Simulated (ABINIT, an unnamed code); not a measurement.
# Ag (Silver): electron-phonon coupling, part 5 of 7

Wanted: the coupling constant λ of Ag (Silver) at ambient pressure.

ABINIT 10.8.3; DFT PBE, scalar-relativistic, plane waves, PseudoDojo norm-conserving pseudopotentials.

So far. Step 7 (Dispersion): All branches are real along the path. Step 8 (Density of states): At 300 K the heat capacity has reached 98 % of the Dulong-Petit value. The relaxed cell has a = 4.150 Å (conventional setting).

### 10. Coupling on the Fermi surface

The double-delta sum over the Fermi surface is done by tetrahedra, which need no width.

File eph.abi:

```
# electron-phonon driver
optdriver 7
eph_task 1
getwfk_filepath "nscfo_WFK"
getddb_filepath "all_DDB"
getdvdb_filepath "all_DVDB"
ddb_ngqpt 4 4 4
eph_intmeth 2
eph_fsewin 0.15
symdynmat 0
dipdip 0
dipquad 0
quadquad 0
ph_ngqpt 12 12 12
ph_nqshift 1
ph_qshift 0.0 0.0 0.0
ph_intmeth 1
ph_smear 3.0 meV
ph_ndivsm 8
ph_nqpath 3
ph_qpath 
    0.0 0.0 0.0
    0.5 0.0 0.5
    0.625 0.25 0.625
prtphdos 0

# basis, mesh and filling
ecut 37.0
ngkpt 24 24 24
nshiftk 1
shiftk 0.0 0.0 0.0
istwfk *1
occopt 7
tsmear 0.01
nband 16
nstep 100
diemac 1000000.0
prtebands 0
prtgsr 0

# cell and atoms
acell 5.544751474 5.544751474 5.544751474
rprim 
    0.0 0.7071067812 0.7071067812
    0.7071067812 0.0 0.7071067812
    0.7071067812 0.7071067812 0.0
ntypat 1
znucl 47
natom 1
typat 1
xred 
    0.0 0.0 0.0
pp_dirpath "./pseudo"
pseudos "Ag.upf"
```

On the command line:

```sh
mrgdv merge all_DVDB dfpt_gammao_POT1 dfpt_qo_DS1_POT1 dfpt_qo_DS1_POT2 dfpt_qo_DS2_POT1 dfpt_qo_DS2_POT2 dfpt_qo_DS3_POT1 dfpt_qo_DS4_POT1 dfpt_qo_DS4_POT2 dfpt_qo_DS4_POT3 dfpt_qo_DS5_POT1 dfpt_qo_DS5_POT3 dfpt_qo_DS6_POT1 dfpt_qo_DS7_POT1 dfpt_qo_DS7_POT2
OMP_NUM_THREADS=1 mpirun -n 8 abinit eph.abi > eph.log
```

eph.abo, the main output file:

```text
[banners, grids, parts of the stress and lines that vanish by symmetry left out]
- input  file    -> eph.abi
- output file    -> eph.abo
- root for input  files -> ephi
- root for output files -> epho

 Symmetries : space group Fm -3 m (#225); Bravais cF (face-center cubic)
================================================================================
 Values of the parameters that define the memory need of the present run
     intxc =       0    ionmov =       0      iscf =       7    lmnmax =       6
     lnmax =       6     mgfft =      32  mpssoang =       3    mqgrid =    3001
     natom =       1  nloc_mem =       1    nspden =       1   nspinor =       1
    nsppol =       1      nsym =      48    n1xccc =    2501    ntypat =       1
    occopt =       7   xclevel =       2
-    mband =          16        mffmem =           1         mkmem =          52
       mpw =        1316          nfft =       32768          nkpt =         413
================================================================================
================================================================================

--------------------------------------------------------------------------------
------------- Echo of variables that govern the present computation ------------
--------------------------------------------------------------------------------
-
- outvars: echo of selected default values
-   iomode0 =  0 , fftalg0 =312 , wfoptalg0 =  0
-
- outvars: echo of global parameters not present in the input file
-  max_nthreads =    1
-
 -outvars: echo values of preprocessed input variables --------
            acell      5.5447514740E+00  5.5447514740E+00  5.5447514740E+00 Bohr
              amu      1.07868200E+02
        ddb_ngqpt        4    4    4
           dipdip           0
          dipquad           0
             ecut      3.70000000E+01 Hartree
       eph_fsewin      1.50000000E-01 Hartree
-          fftalg         312
           istwfk        1    0    0    0    0    0    0    0    0    0
                         0    0    1    0    0    0    0    0    0    0
                         0    0    0    0    0    0    0    0    0    0
                         0    0    0    0    0    0    0    0    0    0
                         0    0    0    0    0    0    0    0    0    0
                       outvar_i_n : Printing only first  50 k-points.
              ixc     -101130
              kpt      0.00000000E+00  0.00000000E+00  0.00000000E+00
                       4.16666667E-02  0.00000000E+00  0.00000000E+00
                       8.33333333E-02  0.00000000E+00  0.00000000E+00
                       1.25000000E-01  0.00000000E+00  0.00000000E+00
                       [...]
                       outvar_i_n : Printing only first  50 k-points.
         kptrlatt       24    0    0      0   24    0      0    0   24
          kptrlen      1.33074035E+02
P           mkmem          52
            natom           1
            nband          16
            ngfft          32      32      32
             nkpt         413
            nstep         100
             nsym          48
           ntypat           1
              occ      2.000000  2.000000  2.000000  2.000000  2.000000  2.000000
                       2.000000  2.000000  2.000000  1.000000  0.000000  0.000000
                       0.000000  0.000000  0.000000  0.000000
                       2.000000  2.000000  2.000000  2.000000  2.000000  2.000000
                       [...]
                       prtocc : prtvol=0, do not print more k-points.
           occopt           7
        optdriver           7
       ph_intmeth        1
        ph_ndivsm           8
         ph_ngqpt       12   12   12
        ph_nqpath           3
         ph_smear      1.10247967E-04 Hartree
        prtebands           0
           prtgsr           0
         prtphdos           0
         quadquad           0
            rprim      0.0000000000E+00  7.0710678120E-01  7.0710678120E-01
                       7.0710678120E-01  0.0000000000E+00  7.0710678120E-01
                       7.0710678120E-01  7.0710678120E-01  0.0000000000E+00
          spgroup         225
        symdynmat        0
           symrel      1  0  0   0  1  0   0  0  1      -1  0  0   0 -1  0   0  0 -1
                       0 -1  1   0 -1  0   1 -1  0       0  1 -1   0  1  0  -1  1  0
                      -1  0  0  -1  0  1  -1  1  0       1  0  0   1  0 -1   1 -1  0
                       0  1 -1   1  0 -1   0  0 -1       0 -1  1  -1  0  1   0  0  1
                       [...]
            typat      1
              wtk        0.00007    0.00058    0.00058    0.00058    0.00058    0.00058
                         0.00058    0.00058    0.00058    0.00058    0.00058    0.00058
                         0.00029    0.00043    0.00174    0.00174    0.00174    0.00174
                         0.00174    0.00174    0.00174    0.00174    0.00174    0.00174
                       [...]
                       outvars : Printing only first  50 k-points.
            znucl       47.00000

================================================================================

 chkinp: Checking input parameters for consistency.

================================================================================
== DATASET  1 ==================================================================
-   mpi_nproc: 8, omp_nthreads: 1 (-1 if OMP is not activated)

--- !DatasetInfo
iteration_state: {dtset: 1, }
dimensions: {natom: 1, nkpt: 413, mband: 16, nsppol: 1, nspinor: 1, nspden: 1, mpw: 1316, }
cutoff_energies: {ecut:  37.0, pawecutdg:  -1.0, }
electrons: {nelect:   1.90000000E+01, charge:   0.00000000E+00, occopt:   7.00000000E+00, tsmear:   1.00000000E-02, }
meta: {optdriver: 7, eph_task: 1, }
...

 mkfilename: getwfk from: nscfo_WFK

 mkfilename: getddb from: all_DDB

 mkfilename: getdvdb from: all_DVDB

- Reading GS states from WFK file: nscfo_WFK
- Reading DDB from file: all_DDB
- Reading DVDB from file: all_DVDB

  ==== Info on the Cryst% object ====
 Real(R)+Recip(G) space primitive vectors, cartesian coordinates (Bohr,Bohr^-1):
 R(1)=  0.0000000  3.9207314  3.9207314  G(1)= -0.1275272  0.1275272  0.1275272
 R(2)=  3.9207314  0.0000000  3.9207314  G(2)=  0.1275272 -0.1275272  0.1275272
 R(3)=  3.9207314  3.9207314  0.0000000  G(3)=  0.1275272  0.1275272 -0.1275272
 Unit cell volume ucvol=  1.2054002E+02 bohr^3
 Angles (23,13,12)=  6.00000000E+01  6.00000000E+01  6.00000000E+01 degrees
 Time-reversal symmetry is present
 Reduced atomic positions [iatom, xred, symbol]:
    1)    0.0000000  0.0000000  0.0000000  Ag

 DDB file with 8 blocks has been read.
- Cannot find dielectric tensor and Born effective charges in DDB file: all_DDB
 Values initialized with zeros.
- Cannot find quadrupole tensor in DDB file: all_DDB
 Values initialized with zeros.
       Homogeneous q point set in the B.Z.
 Grid q points  :       64
  1)   0.00000000E+00  0.00000000E+00  0.00000000E+00
  2)   2.50000000E-01  0.00000000E+00  0.00000000E+00
  3)   5.00000000E-01  0.00000000E+00  0.00000000E+00
  4)  -2.50000000E-01  0.00000000E+00  0.00000000E+00
  5)   0.00000000E+00  2.50000000E-01  0.00000000E+00
  6)   2.50000000E-01  2.50000000E-01  0.00000000E+00
  7)   5.00000000E-01  2.50000000E-01  0.00000000E+00
  8)  -2.50000000E-01  2.50000000E-01  0.00000000E+00
  9)   0.00000000E+00  5.00000000E-01  0.00000000E+00
 10)   2.50000000E-01  5.00000000E-01  0.00000000E+00
 11)   5.00000000E-01  5.00000000E-01  0.00000000E+00
 12)  -2.50000000E-01  5.00000000E-01  0.00000000E+00
 13)   0.00000000E+00 -2.50000000E-01  0.00000000E+00
 14)   2.50000000E-01 -2.50000000E-01  0.00000000E+00
[...]
58)   2.50000000E-01  5.00000000E-01 -2.50000000E-01
 59)   5.00000000E-01  5.00000000E-01 -2.50000000E-01
 60)  -2.50000000E-01  5.00000000E-01 -2.50000000E-01
 61)   0.00000000E+00 -2.50000000E-01 -2.50000000E-01
 62)   2.50000000E-01 -2.50000000E-01 -2.50000000E-01
 63)   5.00000000E-01 -2.50000000E-01 -2.50000000E-01
 64)  -2.50000000E-01 -2.50000000E-01 -2.50000000E-01

 The interatomic forces have been obtained

--- Pseudopotential description ------------------------------------------------
- pspini: atom type   1  psp file is ./pseudo/Ag.upf

   5.23596048E+02                                ecore*ucvol(ha*bohr**3)
--------------------------------------------------------------------------------

 Linear tetrahedron method.
 Mesh step:  10.0 (meV) with npts: 13406
 From emin: -89.9 to emax:  44.2 (eV)
 Number of k-points in the IBZ: 413
 Fermi level:   1.02287526E+01 (eV)
 Total electron DOS at Fermi level in states/eV:   2.78774141E-01
 Total number of electrons at eF:   19.0

- Writing electron DOS to file: epho_EDOS

 ==== Fermi surface info ====
 FS integration done with tetrahedron method
 Total number of k-points in the full mesh: 13824
 For spin: 1
    Number of BZ k-points close to the Fermi surface: 13824 [100.0 %]
    Maximum number of bands crossing the Fermi level: 5
    min band: 7
    Max band: 11

 q-point =    0.000000E+00    0.000000E+00    0.000000E+00
 Mode number    Frequency (Ha)  Linewidth (Ha)  Lambda(q,n)
    1        0.000000E+00    0.000000E+00    0.000000E+00
    2        0.000000E+00    0.000000E+00    0.000000E+00
    3        0.000000E+00    0.000000E+00    0.000000E+00

 q-point =    2.500000E-01    0.000000E+00    0.000000E+00
 Mode number    Frequency (Ha)  Linewidth (Ha)  Lambda(q,n)
    1        2.194504E-04    5.754389E-08    5.013875E-02
    2        2.194504E-04    5.754387E-08    5.013873E-02
    3        5.176001E-04    2.748203E-07    4.304345E-02

 q-point =    5.000000E-01    0.000000E+00    0.000000E+00
 Mode number    Frequency (Ha)  Linewidth (Ha)  Lambda(q,n)
    1        3.198447E-04    4.313569E-08    1.769316E-02
    2        3.198447E-04    4.313567E-08    1.769315E-02
    3        7.216791E-04    4.570577E-07    3.682389E-02

 q-point =    2.500000E-01    2.500000E-01    0.000000E+00
 Mode number    Frequency (Ha)  Linewidth (Ha)  Lambda(q,n)
    1        3.343373E-04    7.044415E-08    2.644370E-02
    2        3.343373E-04    7.044415E-08    2.644370E-02
    3        5.261494E-04    8.193242E-07    1.241894E-01

 q-point =    5.000000E-01    2.500000E-01    0.000000E+00
 Mode number    Frequency (Ha)  Linewidth (Ha)  Lambda(q,n)
    1        3.996713E-04    1.461271E-07    3.838590E-02
[...]
q-point =   -2.500000E-01    2.500000E-01    0.000000E+00
 Mode number    Frequency (Ha)  Linewidth (Ha)  Lambda(q,n)
[...]
3        6.169487E-04    4.242502E-07    4.677038E-02

 q-point =    5.000000E-01    5.000000E-01    0.000000E+00
 Mode number    Frequency (Ha)  Linewidth (Ha)  Lambda(q,n)
    1        4.754552E-04    7.309222E-09    1.356747E-03
    2        4.754552E-04    7.309221E-09    1.356747E-03
    3        7.063768E-04    3.884311E-07    3.266541E-02

 q-point =   -2.500000E-01    5.000000E-01    2.500000E-01
 Mode number    Frequency (Ha)  Linewidth (Ha)  Lambda(q,n)
    1        4.512545E-04    5.703868E-07    1.175366E-01
    2        5.851727E-04    4.490411E-07    5.502563E-02
    3        5.851727E-04    4.490404E-07    5.502554E-02

 lambda=   0.1329

== END DATASET(S) ==============================================================
================================================================================

 -outvars: echo values of variables after computation
            acell      5.5447514740E+00  5.5447514740E+00  5.5447514740E+00 Bohr
           etotal      0.0000000000E+00
            fcart      0.0000000000E+00  0.0000000000E+00  0.0000000000E+00
           strten      0.0000000000E+00  0.0000000000E+00  0.0000000000E+00
================================================================================
```

Read from the output:

```
electron-phonon coupling constant                   : 0.1329
density of states at the Fermi level                : 0.2788 states/eV/cell
logarithmic mean frequency weighted by the coupling : 145.1 K
```

Couplings of single modes at the solved wavevectors; frequencies and widths converted from Hartree. Mode couplings:

| q (fractions) | mode | frequency (cm⁻¹) | lambda | linewidth (GHz) |
| --- | --- | --- | --- | --- |
| 0.25 0 0 | 1 | 48.2 | 0.0501 | 0.38 |
| 0.25 0 0 | 2 | 48.2 | 0.0501 | 0.38 |
| 0.25 0 0 | 3 | 113.6 | 0.043 | 1.81 |
| 0.5 0 0 | 1 | 70.2 | 0.0177 | 0.28 |
| 0.5 0 0 | 2 | 70.2 | 0.0177 | 0.28 |
| 0.5 0 0 | 3 | 158.4 | 0.0368 | 3.01 |
| 0.25 0.25 0 | 1 | 73.4 | 0.0264 | 0.46 |
| 0.25 0.25 0 | 2 | 73.4 | 0.0264 | 0.46 |
| 0.25 0.25 0 | 3 | 115.5 | 0.1242 | 5.39 |
| 0.5 0.25 0 | 1 | 87.7 | 0.0384 | 0.96 |
| 0.5 0.25 0 | 2 | 101.3 | 0.0715 | 2.39 |
| 0.5 0.25 0 | 3 | 144.7 | 0.0332 | 2.26 |
| -0.25 0.25 0 | 1 | 68.7 | 0 | 0 |
| -0.25 0.25 0 | 2 | 103.1 | 0.0451 | 1.56 |
| -0.25 0.25 0 | 3 | 135.4 | 0.0468 | 2.79 |
| 0.5 0.5 0 | 1 | 104.4 | 0.0014 | 0.05 |
| 0.5 0.5 0 | 2 | 104.4 | 0.0014 | 0.05 |
| 0.5 0.5 0 | 3 | 155 | 0.0327 | 2.56 |
| -0.25 0.5 0.25 | 1 | 99 | 0.1175 | 3.75 |
| -0.25 0.5 0.25 | 2 | 128.4 | 0.055 | 2.95 |
| -0.25 0.5 0.25 | 3 | 128.4 | 0.055 | 2.95 |

ω_log is not in the output file: it is worked out here from the mode couplings with the weights of the stars. The run also writes an interpolated α²F; it is smeared by 3 meV, which distorts soft spectra, and is not used here.

λ sums to 0.13 on the q mesh, where the acoustic modes at Γ count as zero; the strongest single coupling, 0.12, is that of mode 3 at q = (0.25 0.25 0) (the Gaussian sums give totals of 0.10 and 0.13).

(Continued in part 6 of 7.)

[Host names and launcher messages were left out of these logs when they were recorded.]

[Logs are printed without paths, hosts, clocks, repeated set-up lines and the standing remarks that a program may print on its own settings, such as how far it seeks lower states.]

[Hosts, paths, dates, database ids (printed as entryN), source tags and the programs' standing remarks are cut or masked in the printed files.]
